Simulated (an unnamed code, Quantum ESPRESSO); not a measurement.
## BeSe (F-43m): from Born charge to LO-TO splitting

Wanted: the LO mode of BeSe (F-43m) from the TO mode and the field response.

Program: Quantum ESPRESSO 7.5. Level of theory: DFT PBE, scalar-relativistic, plane waves, JTH PAW pseudopotentials. Results are calculated unless marked as measured.

The database entry behind the starting cell differs from later determinations by our own check (about 1.3 % short), so it need not match the best structure at ambient conditions.

**1. The relaxed structure**

The structure is cubic, space group F-43m (No. 216). Conventional cell: a = 5.177 Å, b = 5.177 Å, c = 5.177 Å, α = 90.00°, β = 90.00°, γ = 90.00°. Nearest to Be lie 4 Se at 2.24 Å. Nearest to Se lie 4 Be at 2.24 Å. Farther neighbours and most contacts between anions are not listed.

This is the cell after its relaxation at this level of theory, not the database cell from which that began.

**2. What the response run gave**

A linear-response run on the relaxed cell, with the response to an electric field; only its zone-centre results are used. Cutoff 50 Ry, k mesh 8×8×8.

What it wrote:

```text
[banners, grids, parts of the stress and lines that vanish by symmetry left out]
Program PHONON v.7.5
     Reading xml data from directory:

[...]
Exchange-correlation= PBE
                           (   1   4   3   4   0   0   0)
[...]
kinetic-energy cut-off    =      50.0000  Ry
     charge density cut-off    =     250.0000  Ry
     convergence threshold     =      1.0E-18
[...]
Exchange-correlation= PBE
                           (   1   4   3   4   0   0   0)
[...]
q = (   0.0000000   0.0000000   0.0000000 )
     25 Sym.Ops. (with q -> -q+G )
     G cutoff =  303.0417  (  15593 G-vectors)     FFT grid: ( 36, 36, 36)
     G cutoff =  242.4334  (  11191 G-vectors)  smooth grid: ( 32, 32, 32)
     number of k points=    29
[...]
Mode symmetry, T_d (-43m)  point group:
[...]
Dielectric constant
[...]
End of electric fields calculation
          Dielectric constant in cartesian axis
          (       6.102467651       0.000000000      -0.000000000 )
          (      -0.000000000       6.102467651      -0.000000000 )
          (       0.000000000       0.000000000       6.102467651 )
          Effective charges (d Force / dE) in cartesian axis without acoustic sum rule applied (asr)
           atom    1  Be    Mean Z*:        1.56283
      Ex  (        1.56283        0.00000        0.00000 )
      Ey  (       -0.00000        1.56283       -0.00000 )
      Ez  (        0.00000        0.00000        1.56283 )
           atom    2  Se    Mean Z*:       -1.59001
      Ex  (       -1.59001       -0.00000       -0.00000 )
      Ey  (       -0.00000       -1.59001       -0.00000 )
      Ez  (       -0.00000       -0.00000       -1.59001 )
          Effective charges Sum: Mean:       -0.02718
[...]
Effective charges (d Force / dE) in cartesian axis with asr applied:
           atom    1  Be    Mean Z*:        1.57642
[...]
atom    2  Se    Mean Z*:       -1.57642
[...]
Representation #   1 modes #   1   2   3
[...]
End of self-consistent calculation
     Convergence has been achieved
     Representation #   2 modes #   4   5   6
[...]
End of self-consistent calculation
     Convergence has been achieved
[...]
Dielectric constant in cartesian axis
          (       6.102467651       0.000000000      -0.000000000 )
          (      -0.000000000       6.102467651      -0.000000000 )
          (       0.000000000       0.000000000       6.102467651 )
          Effective charges (d Force / dE) in cartesian axis without acoustic sum rule applied (asr)
           atom    1  Be    Mean Z*:        1.56283
      Ex  (        1.56283        0.00000        0.00000 )
      Ey  (       -0.00000        1.56283       -0.00000 )
      Ez  (        0.00000        0.00000        1.56283 )
           atom    2  Se    Mean Z*:       -1.59001
      Ex  (       -1.59001       -0.00000       -0.00000 )
      Ey  (       -0.00000       -1.59001       -0.00000 )
      Ez  (       -0.00000       -0.00000       -1.59001 )
          Effective charges Sum: Mean:       -0.02718
[...]
Effective charges (d Force / dE) in cartesian axis with asr applied:
           atom    1  Be    Mean Z*:        1.57642
[...]
atom    2  Se    Mean Z*:       -1.57642
[...]
q = (    0.000000000   0.000000000   0.000000000 )
[...]
freq (    1) =      -1.364300 [THz] =     -45.508141 [cm-1]
     freq (    2) =      -1.364300 [THz] =     -45.508141 [cm-1]
     freq (    3) =      -1.364300 [THz] =     -45.508141 [cm-1]
     freq (    4) =      14.450567 [THz] =     482.019031 [cm-1]
     freq (    5) =      14.450567 [THz] =     482.019031 [cm-1]
     freq (    6) =      14.450567 [THz] =     482.019031 [cm-1]
[...]
Mode symmetry, T_d (-43m)  point group:
     freq (   1-   3) =        -45.5  [cm-1]   --> T_2  G_15 P_4   I+R
     freq (   4-   6) =        482.0  [cm-1]   --> T_2  G_15 P_4   I+R

   JOB DONE.
```

```tsv
quantity	value
cell volume Ω (Å³)	34.687
mass of Be (u)	9.012
mass of Se (u)	78.971
Born charge of Be, raw (e)	1.563
Born charge of Se, raw (e)	-1.590
ε∞	6.103
ω(TO) after the sum rule (cm⁻¹)	496.5
```

**3. The calculation**

The charges must sum to zero over the cell; taking off their mean, -0.014 e, leaves Z* = 1.576 e on Be. In the polar mode Be moves against Se, so the reduced mass is μ = 9.01 × 78.97 / 87.98 = 8.089 u.

A longitudinal wave builds up a field that adds to the restoring force: ω(LO)² = ω(TO)² + 4π Z*² / (μ Ω ε∞), in Hartree atomic units. With μ = 14745 electron masses and Ω = 234.08 bohr³ the second term is 1.4825e-06 Ha², or 71413 cm⁻² (1 Ha = 219474.6 cm⁻¹).

So ω(LO) = √(246482 + 71413) = 563.8 cm⁻¹, and by the Lyddane-Sachs-Teller relation ε₀ = ε∞ (ω(LO)/ω(TO))² = 7.87.

**4. Check against the program**

The analysis program adds the same non-analytic term to the full matrix, here for q along (1 0 0).

What it wrote:

```text
[banner, memory and clock lines left out]
Program DYNMAT v.7.5

     Reading Dynamical Matrix from file g.dyn
     ...Force constants read
     ...epsilon and Z* read

     Polarizability (A^3 units)
     multiply by 0.370258 for Clausius-Mossotti correction
        14.084521   -0.000000    0.000000
         0.000000   14.084521    0.000000
        -0.000000   -0.000000   14.084521

     IR activities are in (D/A)^2/amu units

# mode   [cm-1]    [THz]      IR
    1     -0.00   -0.0000    0.0000
    2     -0.00   -0.0000    0.0000
    3      0.00    0.0000    0.0000
    4    496.47   14.8838    7.0878
    5    496.47   14.8838    7.0878
    6    563.82   16.9030    7.0878
```

ε₀ comes from the program's run without a direction of q.

```tsv
quantity	by hand	program
ω(LO) (cm⁻¹)	563.8	563.8
ε₀	7.87	7.87
```

**5. Outcome**

```
TO mode                    : 496.5 cm⁻¹
LO mode                    : 563.8 cm⁻¹
static dielectric constant : 7.871
```

What this shows: The LO mode of BeSe (F-43m) lies at 564 cm⁻¹, 67 cm⁻¹ above the TO mode; the formula meets the program within 0.1 cm⁻¹, as it must for a cubic crystal with one polar mode. ω(LO)² − ω(TO)² goes with Z*²/ε∞: an error of 5 % in ε∞ would move the LO mode by 3.0 cm⁻¹, and semilocal functionals tend to overestimate ε∞. The raw charges miss their sum by 0.027 e, a sign that the k mesh is short for the field response, so ε∞ may be some per cent too high. The acoustic modes of the response miss zero by 46 cm⁻¹, a numerical error that can touch the optical modes as well. These are harmonic values at zero temperature, at the volume of this functional, for the structure held cubic; stability elsewhere in the zone is no part of this calculation.

Measured cost of this study's runs, whether or not they are used above (PBE, BeSe, 2 atoms, k-mesh 8×8×8, cutoff 50 Ry), on shared hosts:

| program | run | hardware | runs | wall time |
| --- | --- | --- | --- | --- |
| Quantum ESPRESSO's pw.x | SCF | 2 MPI ranks of Arm Neoverse N1 | 1 | 8.6 s |
| Quantum ESPRESSO's ph.x | phonons by linear response | 2 MPI ranks of Arm Neoverse N1 | 1 | 2.7 min |
| Quantum ESPRESSO's dynmat.x | zone-centre modes, IR and Raman | 1 thread of Arm Neoverse N1 | 2 | 0.49 to 0.51 s each |

Each time is that of one step. Some steps read the files of earlier runs, which need not all be listed here.

[Host names and launcher messages were left out of these logs when they were recorded.]

[Logs are printed without paths, hosts, clocks, repeated set-up lines and the standing remarks that a program may print on its own settings, such as how far it seeks lower states.]

[Hosts, paths, dates, database ids (printed as entryN), source tags and the programs' standing remarks are cut or masked in the printed files.]
